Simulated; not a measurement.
# Formation energy and levels of the self-interstitial O_i (8-fold void) in CaO (Fm-3m), part 2 of 2

Charge states of O_i (8-fold void) in CaO (Fm-3m), set against the band edges. Model: a cell of 54 host atoms with 1 O put in.

Place-levels on r2SCAN runs: charge-transition levels and formation energies with image-charge correction and potential alignment at the atomic sites; PAW set soft_1.

So far. Step 3 (Levels against the band edges, r2SCAN): Under r2SCAN the gap is 4.20 eV, (+1/0) 0.00 (with band filling), (0/−1) 2.94, (−1/−2) 2.32 eV; the steps are inverted, so the lowest state changes at (0/−2) 2.63 eV.

### 3. Levels against the band edges, r2SCAN (continued)

Limit set by the element alone; other compounds of these elements are not counted. Chemical potentials from the elements' reference states: Ca 0.00 eV, O -6.43 eV. Formation energies (Ca-rich), with the Fermi level at the valence top and at the conduction bottom (gap 4.20 eV):

```csv
charge,at valence top (eV),at conduction bottom (eV),correction included (eV)
+1,7.75,11.95,0.09
0,7.75,7.75,0.00
−1,10.69,6.49,0.05
−2,13.02,4.62,0.45
```

```csv
Fermi level (eV),lowest formation energy (eV)
0.00,7.75
0.38,7.75
0.76,7.75
1.14,7.75
1.53,7.75
1.91,7.75
2.29,7.75
2.67,7.67
3.05,6.91
3.43,6.15
3.82,5.38
4.20,4.62
```

Limit set by the element alone; other compounds of these elements are not counted. Chemical potentials from the elements' reference states: O 0.00 eV, Ca -6.43 eV. Formation energies (O-rich), with the Fermi level at the valence top and at the conduction bottom (gap 4.20 eV):

```csv
charge,at valence top (eV),at conduction bottom (eV),correction included (eV)
+1,1.32,5.52,0.09
0,1.32,1.32,0.00
−1,4.26,0.06,0.05
−2,6.58,-1.81,0.45
```

Fermi level (eV), lowest formation energy (eV) and a bar from the least value:
```
     0.00       1.32 ##############################
     0.38       1.32 ##############################
     0.76       1.32 ##############################
     1.14       1.32 ##############################
     1.53       1.32 ##############################
     1.91       1.32 ##############################
     2.29       1.32 ##############################
     2.67       1.24 #############################
     3.05       0.48 ######################
     3.43      -0.29 ###############
     3.82      -1.05 #######
     4.20      -1.81
```

### 4. place-levels, PBEsol

PBEsol on the same structure is run to see how far the result rests on the functional, though not on the errors that semilocal functionals share; the sampling changes too, to one point at (¼, ¼, ¼), so differences hold both changes.

The input, qm2.pbesol/input.yaml:

```yaml
crystal:
  checkpoint: "../qm2.relax.run"
  host: checkpoint
total_charge: -2
basis:
  ecutwfc: 420
  xc_grid: 2
hamiltonian:
  xc: pbesol
  pseudopotentials: { kind: paw, paw: { folder: soft_1 }, xc_functional: pbe }
kpoints:
  mp_grid: { grid: [1, 1, 1], shift: [0.25, 0.25, 0.25] }
scf:
  occupations: { method: fermi_dirac, width: 0.01 }
  max_iter: 60
output:
  forces: true
  eigenvalues: true
  charged_corrections:
    epsilon: 3.85
    static_epsilon: 16.67
    defect_position: [0.083333, 0.75, 0.75]
  eigenstates: { localisation: true }
  populations: true
checkpoint:
  write: "../qm2.pbesol.run"
  compress: false
  write_wavefunctions: false
  write_every: 100000
```

The job ended after 20 s (4 threads of Arm Neoverse V1, shared host; peak memory 1.4 GiB).

The input, levels.pbesol.yaml:

```yaml
host:
  run: host.pbesol.run
states: [qm2.pbesol.run, qm2_M2.pbesol.run, qm1_M1.pbesol.run, q0.pbesol.run, q0_M2.pbesol.run, qp1_M1.pbesol.run]
geometry_from:
  qm2.pbesol.run: qm2.relax.run
  qm2_M2.pbesol.run: qm2_M2.relax.run
  qm1_M1.pbesol.run: qm1_M1.relax.run
  q0.pbesol.run: q0.relax_smeared.run
  q0_M2.pbesol.run: q0_M2.relax.run
  qp1_M1.pbesol.run: qp1_M1.relax.run
chemical_potentials:
  O:
    energy: -558.291301
    dataset: <sha256 of the dataset>
```

The run is started by

```bash
> dft place-levels levels.pbesol.yaml -- --threads 4 --pin off --max-ram 15073MiB
```

Numbers of over 12 decimals in the logs are rounded to 6 here.

The log of the run:

```text
[...]
formation energy of charge +1: +1.005 eV with the Fermi level at the valence edge
formation energy of charge 0: +1.005 eV with the Fermi level at the valence edge
formation energy of charge -1: +3.665 eV with the Fermi level at the valence edge
formation energy of charge -2: +5.553 eV with the Fermi level at the valence edge
  edges by pbesol, gap 3.535 eV; the host is sampled to repeats of 10.17 Å
[... the lines on each state left out ...]
```

Elapsed: 0.35 s, on 4 threads.

Under PBEsol the gap is 3.53 eV, (+1/0) 0.00 (with band filling), (0/−1) 2.66, (−1/−2) 1.89 eV; the steps are inverted, so the lowest state changes at (0/−2) 2.27 eV; the stage before (r2SCAN, at other k-points) gave a gap of 4.20 eV and levels within 0.44 eV of these.

### 5. The ladder

Levels between neighbouring charges, in eV above each run's own valence top:

```csv
,gap (eV),(+1/0),(0/−1),(−1/−2),CPU time a state at this stage (restarts are quicker than cold starts)
"r2SCAN, 2×2×2 shifted mesh",4.20,0.00,2.94,2.32,14 min
"PBEsol on r2SCAN structures, (¼, ¼, ¼)",3.53,0.00,2.66,1.89,3.1 min
```

### 6. What came out

```json
{
 "gap of the host": "4.20 eV (r2SCAN)",
 "level (plus 1/0)": "0.00 eV above the valence top (-0.14 eV above the valence top without the band-filling term)",
 "level (0/minus 1)": "2.94 eV above the valence top, not a change between lowest states",
 "level (minus 1/minus 2)": "2.32 eV above the valence top, not a change between lowest states",
 "level (0/minus 2)": "2.63 eV above the valence top",
 "lowest of the charges placed, just above the valence top (0.02 eV)": "0",
 "lowest of the charges placed, just below the conduction bottom (0.02 eV)": "−2",
 "lowest formation energy at mid-gap of the charges run, Ca-rich": "7.75 eV",
 "lowest formation energy at mid-gap of the charges run, O-rich": "1.32 eV"
}
```

Of the charges placed (−2, −1, 0 and +1), the lowest changes at 2.63 eV (0/−2) above the valence top, in a gap of 4.20 eV. (0/−2) passes over charge −1, which lies 0.31 eV above the two there; a lower structure or spin state of it, if missed, would change that. Charges below −2 were not placed, so these runs say nothing of levels that involve them. States placed: +1 at 1 μB; 0 at 0 μB and 2 μB; −1 at 1 μB; −2 at 0 μB and 2 μB. Other spin states or structures, where not listed, weren't placed. The program finds carriers beyond a band edge of the host and adds a band-filling term at charge +1 (-0.14 eV); steps to such a charge show no bound level, and a defect level inside a band would be read the same way. At charge 0 and +1 the atom put in ends up to 1.5 Å from its starting place, so the name tells the start alone and the levels can join different sites. The program doubts the alignment of potentials for at least one state, a sign that the cell is small. Limits: r2SCAN makes the gap too small and tends to spread out bound carriers; where a gas molecule sets a chemical potential or the host's formation energy, its binding is uncorrected; force components of up to 0.14 eV/Å remain in a run at the final settings.

[Logs are printed without paths, hosts, clocks, repeated set-up lines and the standing remarks that a program may print on its own settings, such as how far it seeks lower states.]

[Hosts, paths, dates, database ids (printed as entryN), source tags and the programs' standing remarks are cut or masked in the printed files.]

[Where a table of states has a column of steps, it counts the stored structures, which are thinned; the runs took as many ionic steps or more.]

[A defect's name tells the site on which it was built; relaxed atoms can leave that site.]

[For some hosts the program warned that the k-mesh of the response run may be too coarse for force constants and the static dielectric constant; such warnings are not shown here.]
